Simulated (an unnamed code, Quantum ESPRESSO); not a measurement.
## CsI (Pm-3m): third-order response

Which lines does CsI (Pm-3m) show in Raman and infrared spectra?

Method: DFT LDA, scalar-relativistic, plane waves, PseudoDojo norm-conserving pseudopotentials, in Quantum ESPRESSO 8.0 development, patched.

## 1. Starting point

It takes space group Pm-3m (No. 221, cubic). The conventional cell has a = 4.567 Å, b = 4.567 Å, c = 4.567 Å, α = 90.00°, β = 90.00°, γ = 90.00°. Nearest to Cs lie 8 I at 3.95 Å. I has 8 Cs at 3.95 Å nearest. Farther neighbours and most contacts between anions are not listed.

Coordinates:

```cif
data_structure
_symmetry_space_group_name_H-M 'P 1'
_symmetry_Int_Tables_number 1
_cell_length_a 4.5667
_cell_length_b 4.5667
_cell_length_c 4.5667
_cell_angle_alpha 90.000
_cell_angle_beta 90.000
_cell_angle_gamma 90.000
_cell_volume 95.24
loop_
_atom_site_label
_atom_site_type_symbol
_atom_site_fract_x
_atom_site_fract_y
_atom_site_fract_z
_atom_site_occupancy
Cs1 Cs 0.00000 0.00000 0.00000 1
I2 I 0.50000 0.50000 0.50000 1
```

## 2. A probe with smearing

A cheap run with smearing and empty bands tells whether the crystal has a gap, which decides between fixed occupations and smearing later on.

probe.in reads:

```
 &control
    calculation='scf',
    prefix='x',
    outdir='./tmp',
    pseudo_dir='./pseudo',
    tprnfor=.true.,
    tstress=.true.,
    verbosity='high',
 /
 &system
    ibrav=1,
    celldm(1)=8.62981229,
    nat=2,
    ntyp=2,
    ecutwfc=70.0,
    occupations='smearing',
    smearing='gaussian',
    degauss=0.01,
 /
 &electrons
    conv_thr=1.0d-07,
    mixing_beta=0.7,
    electron_maxstep=100,
 /
ATOMIC_SPECIES
 Cs    132.9055  Cs.upf
 I     126.9045  I.upf
ATOMIC_POSITIONS crystal
 Cs     0.000000000   0.000000000   0.000000000
 I      0.500000000   0.500000000   0.500000000
K_POINTS automatic
 4 4 4 0 0 0
```

Run with:

```bash
$ OMP_NUM_THREADS=1 mpirun -n 2 pw.x -nk 2 -in probe.in > probe.out
```

The log of the run:

```text
[banners, grids, parts of the stress and lines that vanish by symmetry left out]
Program PWSCF v.8.0dev
     bravais-lattice index     =            1
     lattice parameter (alat)  =       8.6298  a.u.
[...]
kinetic-energy cutoff     =      70.0000  Ry
     charge density cutoff     =     280.0000  Ry
     scf convergence threshold =      1.0E-07
[...]
Exchange-correlation= SLA-PW-NOGX-NOGC
                           (   1   4   0   0   0   0   0)
[...]
48 Sym. Ops., with inversion, found
[...]
(     0          1          0      )
                  (     0          0          1      )
[...]
(  0.0000000  1.0000000  0.0000000 )
                  (  0.0000000  0.0000000  1.0000000 )
[...]
(     0         -1          0      )
                  (     0          0          1      )
[...]
(     1          0          0      )
[...]
( -1.0000000  0.0000000  0.0000000 )
                  (  0.0000000  1.0000000  0.0000000 )
[...]
number of k points=    10  Gaussian smearing, width (Ry)=  0.0100
[...]
c_bands:  1 eigenvalues not converged
[...]
c_bands:  1 eigenvalues not converged
[...]
End of self-consistent calculation
[...]
the Fermi energy is     4.2553 ev
!    total energy              =     -73.13614426 Ry
[...]
convergence has been achieved in   6 iterations
[...]
atom    1 type  1   force =     0.00000000    0.00000000    0.00000000
     atom    2 type  2   force =     0.00000000    0.00000000    0.00000000
[...]
Total force =     0.000000     Total SCF correction =     0.000000
[...]
total   stress  (Ry/bohr**3)                   (kbar)     P=      -14.02
[...]
XML data file, charge density, pseudopotentials, collected wavefunctions

   JOB DONE.
```

The job ended after 5.3 s (2 MPI ranks of Intel Xeon Platinum 8488C (Sapphire Rapids), shared host).

This step gave:

```yaml
volume_per_atom: 47.62 Å³
pressure: -1.402 GPa
gap_on_the_k_mesh: 3.524 eV
```

A gap of 3.5 eV opens on this mesh, so the crystal is taken as an insulator; the start stands at -1.4 GPa.

## 3. Relaxation

The relaxation runs at a cutoff a fifth above that of the response, since stress converges more slowly with the basis than frequencies do. Forces and stress are brought to rest with tight thresholds.

relax.in reads:

```
 &control
    calculation='vc-relax',
    prefix='x',
    outdir='./tmp',
    pseudo_dir='./pseudo',
    tprnfor=.true.,
    tstress=.true.,
    forc_conv_thr=2.0d-05,
    etot_conv_thr=1.0d-07,
    nstep=40,
 /
 &system
    ibrav=1,
    celldm(1)=8.62981229,
    nat=2,
    ntyp=2,
    ecutwfc=84,
    occupations='fixed',
    nbnd=10,
 /
 &electrons
    conv_thr=1.0d-11,
    mixing_beta=0.7,
    electron_maxstep=100,
 /
 &ions
 /
 &cell
    press_conv_thr=0.2,
 /
ATOMIC_SPECIES
 Cs    132.9055  Cs.upf
 I     126.9045  I.upf
ATOMIC_POSITIONS crystal
 Cs     0.000000000   0.000000000   0.000000000
 I      0.500000000   0.500000000   0.500000000
K_POINTS automatic
 4 4 4 0 0 0
```

Run with:

```bash
$ OMP_NUM_THREADS=1 mpirun -n 2 pw.x -nk 2 -in relax.in > relax.out
```

The log of the run:

```text
[banners, grids, parts of the stress and lines that vanish by symmetry left out]
[banner, memory and clock lines left out]
Program PWSCF v.8.0dev

[...]
kinetic-energy cutoff     =      84.0000  Ry
     charge density cutoff     =     336.0000  Ry
     scf convergence threshold =      1.0E-11
[...]
energy convergence thresh.=      1.0E-07
     force convergence thresh. =      2.0E-05
     press convergence thresh. =      2.0E-01
     Exchange-correlation= SLA-PW-NOGX-NOGC
                           (   1   4   0   0   0   0   0)
[...]
48 Sym. Ops., with inversion, found
[...]
number of k points=    10
[...]
c_bands: 1 eigenvalues not converged on the other pools
[...]
End of self-consistent calculation
[...]
highest occupied, lowest unoccupied level (ev):     2.8673    6.3912
!    total energy              =     -73.13616843 Ry
[...]
convergence has been achieved in  10 iterations
[...]
atom    1 type  1   force =     0.00000000    0.00000000    0.00000000
     atom    2 type  2   force =     0.00000000    0.00000000    0.00000000
     Total force =     0.000000     Total SCF correction =     0.000000
[...]
total   stress  (Ry/bohr**3)                   (kbar)     P=      -14.00
[...]
number of bfgs steps    =   0
[...]
CELL_PARAMETERS (alat=  8.62981229)
[...]
ATOMIC_POSITIONS (crystal)
Cs               0.0000000000        0.0000000000        0.0000000000
I                0.5000000000        0.5000000000        0.5000000000
[...]
New effective cutoffs (rho, wfc):  337.16   84.36
[...]
End of self-consistent calculation
[...]
highest occupied, lowest unoccupied level (ev):     2.9267    6.4742
!    total energy              =     -73.13659403 Ry
[...]
convergence has been achieved in   7 iterations
[...]
atom    1 type  1   force =     0.00000000    0.00000000    0.00000000
     atom    2 type  2   force =     0.00000000    0.00000000    0.00000000
     Total force =     0.000000     Total SCF correction =     0.000000
[...]
total   stress  (Ry/bohr**3)                   (kbar)     P=      -13.34
[...]
number of bfgs steps    =   1
[...]
WARNING: bfgs curvature condition failed, Theta= 0.844
[...]
CELL_PARAMETERS (alat=  8.62981229)
[...]
ATOMIC_POSITIONS (crystal)
Cs               0.0000000000        0.0000000000        0.0000000000
I                0.5000000000        0.5000000000        0.5000000000
[...]
New effective cutoffs (rho, wfc):  339.58   84.96
[...]
End of self-consistent calculation
[...]
highest occupied, lowest unoccupied level (ev):     3.0170    6.6007
!    total energy              =     -73.13718892 Ry
[...]
convergence has been achieved in   9 iterations
[...]
atom    1 type  1   force =     0.00000000    0.00000000    0.00000000
     atom    2 type  2   force =     0.00000000    0.00000000    0.00000000
     Total force =     0.000000     Total SCF correction =     0.000000
[...]
total   stress  (Ry/bohr**3)                   (kbar)     P=      -12.29
[...]
number of bfgs steps    =   2
[...]
CELL_PARAMETERS (alat=  8.62981229)
[...]
ATOMIC_POSITIONS (crystal)
[...]
New effective cutoffs (rho, wfc):  343.27   85.89
[...]
convergence has been achieved in   9 iterations
[...]
atom    1 type  1   force =     0.00000000    0.00000000    0.00000000
     atom    2 type  2   force =     0.00000000    0.00000000    0.00000000
     Total force =     0.000000     Total SCF correction =     0.000000
[...]
total   stress  (Ry/bohr**3)                   (kbar)     P=       -2.32
[...]
number of bfgs steps    =   5
[...]
New effective cutoffs (rho, wfc):  361.45   90.43
[...]
highest occupied, lowest unoccupied level (ev):     3.8537    7.6522
!    total energy              =     -73.13973639 Ry
[...]
convergence has been achieved in   8 iterations
[...]
atom    1 type  1   force =     0.00000000    0.00000000    0.00000000
     atom    2 type  2   force =     0.00000000    0.00000000    0.00000000
     Total force =     0.000000     Total SCF correction =     0.000000
[...]
total   stress  (Ry/bohr**3)                   (kbar)     P=        0.28
[...]
number of bfgs steps    =   6
[...]
New effective cutoffs (rho, wfc):  361.04   90.33
[...]
highest occupied, lowest unoccupied level (ev):     3.8378    7.6395
!    total energy              =     -73.13973729 Ry
[...]
convergence has been achieved in   8 iterations
[...]
atom    1 type  1   force =     0.00000000    0.00000000    0.00000000
     atom    2 type  2   force =     0.00000000    0.00000000    0.00000000
     Total force =     0.000000     Total SCF correction =     0.000000
[...]
total   stress  (Ry/bohr**3)                   (kbar)     P=       -0.01
[...]
number of bfgs steps    =   7
[...]
small trust_radius: resetting bfgs history
[...]
CELL_PARAMETERS (alat=  8.62981229)
[...]
ATOMIC_POSITIONS (crystal)
[...]
New effective cutoffs (rho, wfc):  361.04   90.33
[...]
End of self-consistent calculation
[...]
highest occupied, lowest unoccupied level (ev):     3.8378    7.6396
!    total energy              =     -73.13973729 Ry
[...]
convergence has been achieved in   2 iterations
[...]
atom    1 type  1   force =     0.00000000    0.00000000    0.00000000
     atom    2 type  2   force =     0.00000000    0.00000000    0.00000000
     Total force =     0.000000     Total SCF correction =     0.000000
[...]
total   stress  (Ry/bohr**3)                   (kbar)     P=       -0.01
[...]
bfgs converged in   9 scf cycles and   8 bfgs steps
[...]
End of BFGS Geometry Optimization
     Final enthalpy           =     -73.1397372874 Ry
     File ./tmp/x.bfgs deleted, as requested
[...]
CELL_PARAMETERS (alat=  8.62981229)
[...]
ATOMIC_POSITIONS (crystal)
Cs               0.0000000000        0.0000000000        0.0000000000
I                0.5000000000        0.5000000000        0.5000000000
[...]
Final scf calculation at the relaxed structure.
[...]
kinetic-energy cutoff     =      84.0000  Ry
     charge density cutoff     =     336.0000  Ry
     scf convergence threshold =      1.0E-13
[...]
press convergence thresh. =      2.0E-01
     Exchange-correlation= SLA-PW-NOGX-NOGC
                           (   1   4   0   0   0   0   0)
[...]
48 Sym. Ops., with inversion, found
[...]
number of k points=    10
[...]
c_bands: 1 eigenvalues not converged on the other pools
[...]
End of self-consistent calculation
[...]
highest occupied, lowest unoccupied level (ev):     3.8378    7.6396
!    total energy              =     -73.13972321 Ry
[...]
convergence has been achieved in  10 iterations
[...]
atom    1 type  1   force =     0.00000000    0.00000000    0.00000000
     atom    2 type  2   force =     0.00000000    0.00000000    0.00000000
     Total force =     0.000000     Total SCF correction =     0.000000
[...]
total   stress  (Ry/bohr**3)                   (kbar)     P=       -0.02
[...]
XML data file, charge density, pseudopotentials, collected wavefunctions
```

The job ended after 57 s (2 MPI ranks).

The steps of the relaxation:

```tsv
step	energy less that of the first step (eV)	largest force (eV/Å)	pressure (GPa)	volume (Å³)
1	0.0000	0.0000	-1.40	95.24
2	-0.0058	0.0000	-1.33	94.56
3	-0.0139	0.0000	-1.23	93.55
4	-0.0246	0.0000	-1.06	92.04
5	-0.0373	0.0000	-0.76	89.82
6	-0.0477	0.0000	-0.23	86.55
7	-0.0485	0.0000	0.03	85.19
8	-0.0486	0.0000	0.00	85.33
9	-0.0486	0.0000	0.00	85.33
10	-0.0484	0.0000	0.00	85.33
```

```tsv
conventional cell, symmetrised	before	after	change
a (Å)	4.567	4.403	-3.6 %
b (Å)	4.567	4.403	-3.6 %
c (Å)	4.567	4.403	-3.6 %
volume (Å³/atom)	47.62	42.67	-10.4 %
```

The relaxed structure:

```xyz
2
Lattice="4.4026 0.0000 0.0000 0.0000 4.4026 0.0000 0.0000 0.0000 4.4026" Properties=species:S:1:pos:R:3 pbc="T T T"
Cs    0.0000    0.0000    0.0000
I     2.2013    2.2013    2.2013
```

The last row of the table of steps is pw.x's closing run on a basis chosen anew for the final cell, so its energy can jump.

Read from the output:

```
volume per atom   : 42.67 Å³
pressure          : -0.002 GPa
gap on the k-mesh : 3.802 eV
```

The volume changes by -10.4 % from the cell with which this run began.

## 4. Ground state

Perturbation theory inherits every error of the wavefunctions, so the threshold is set near the limit of the arithmetic. With a gap, occupations are fixed, which also allows the response to an electric field.

scf.in reads:

```
 &control
    calculation='scf',
    prefix='x',
    outdir='./tmp',
    pseudo_dir='./pseudo',
    tprnfor=.true.,
    tstress=.true.,
 /
 &system
    ibrav=1,
    celldm(1)=8.31961609,
    nat=2,
    ntyp=2,
    ecutwfc=70.0,
    occupations='fixed',
    nbnd=10,
 /
 &electrons
    conv_thr=1.0d-12,
    mixing_beta=0.7,
    electron_maxstep=100,
 /
ATOMIC_SPECIES
 Cs    132.9055  Cs.upf
 I     126.9045  I.upf
ATOMIC_POSITIONS crystal
 Cs     0.000000000   0.000000000   0.000000000
 I      0.500000000   0.500000000   0.500000000
K_POINTS automatic
 4 4 4 0 0 0
```

Run with:

```bash
$ OMP_NUM_THREADS=1 mpirun -n 2 pw.x -nk 2 -in scf.in > scf.out
```

The log of the run:

```text
[banners, grids, parts of the stress and lines that vanish by symmetry left out]
[banner, memory and clock lines left out]
Program PWSCF v.8.0dev

[...]
kinetic-energy cutoff     =      70.0000  Ry
     charge density cutoff     =     280.0000  Ry
     scf convergence threshold =      1.0E-12
[...]
Exchange-correlation= SLA-PW-NOGX-NOGC
                           (   1   4   0   0   0   0   0)
[...]
48 Sym. Ops., with inversion, found
[...]
number of k points=    10
[...]
c_bands: 1 eigenvalues not converged on the other pools
[...]
End of self-consistent calculation
[...]
highest occupied, lowest unoccupied level (ev):     3.8379    7.6398
!    total energy              =     -73.13969772 Ry
[...]
convergence has been achieved in  10 iterations
[...]
atom    1 type  1   force =     0.00000000    0.00000000    0.00000000
     atom    2 type  2   force =     0.00000000    0.00000000    0.00000000
     Total force =     0.000000     Total SCF correction =     0.000000
[...]
total   stress  (Ry/bohr**3)                   (kbar)     P=       -0.03
[...]
XML data file, charge density, pseudopotentials, collected wavefunctions
```

Elapsed: 6.1 s, on 2 MPI ranks.

This step gave:

- pressure: -0.003000 GPa

The cell stands at -0.0030 GPa, close enough for phonons.

(Part 1 of 3 ends here.)

[Host names and launcher messages were left out of these logs when they were recorded.]

[Logs are printed without paths, hosts, clocks, repeated set-up lines and the standing remarks that a program may print on its own settings, such as how far it seeks lower states.]

[Hosts, paths, dates, database ids (printed as entryN), source tags and the programs' standing remarks are cut or masked in the printed files.]
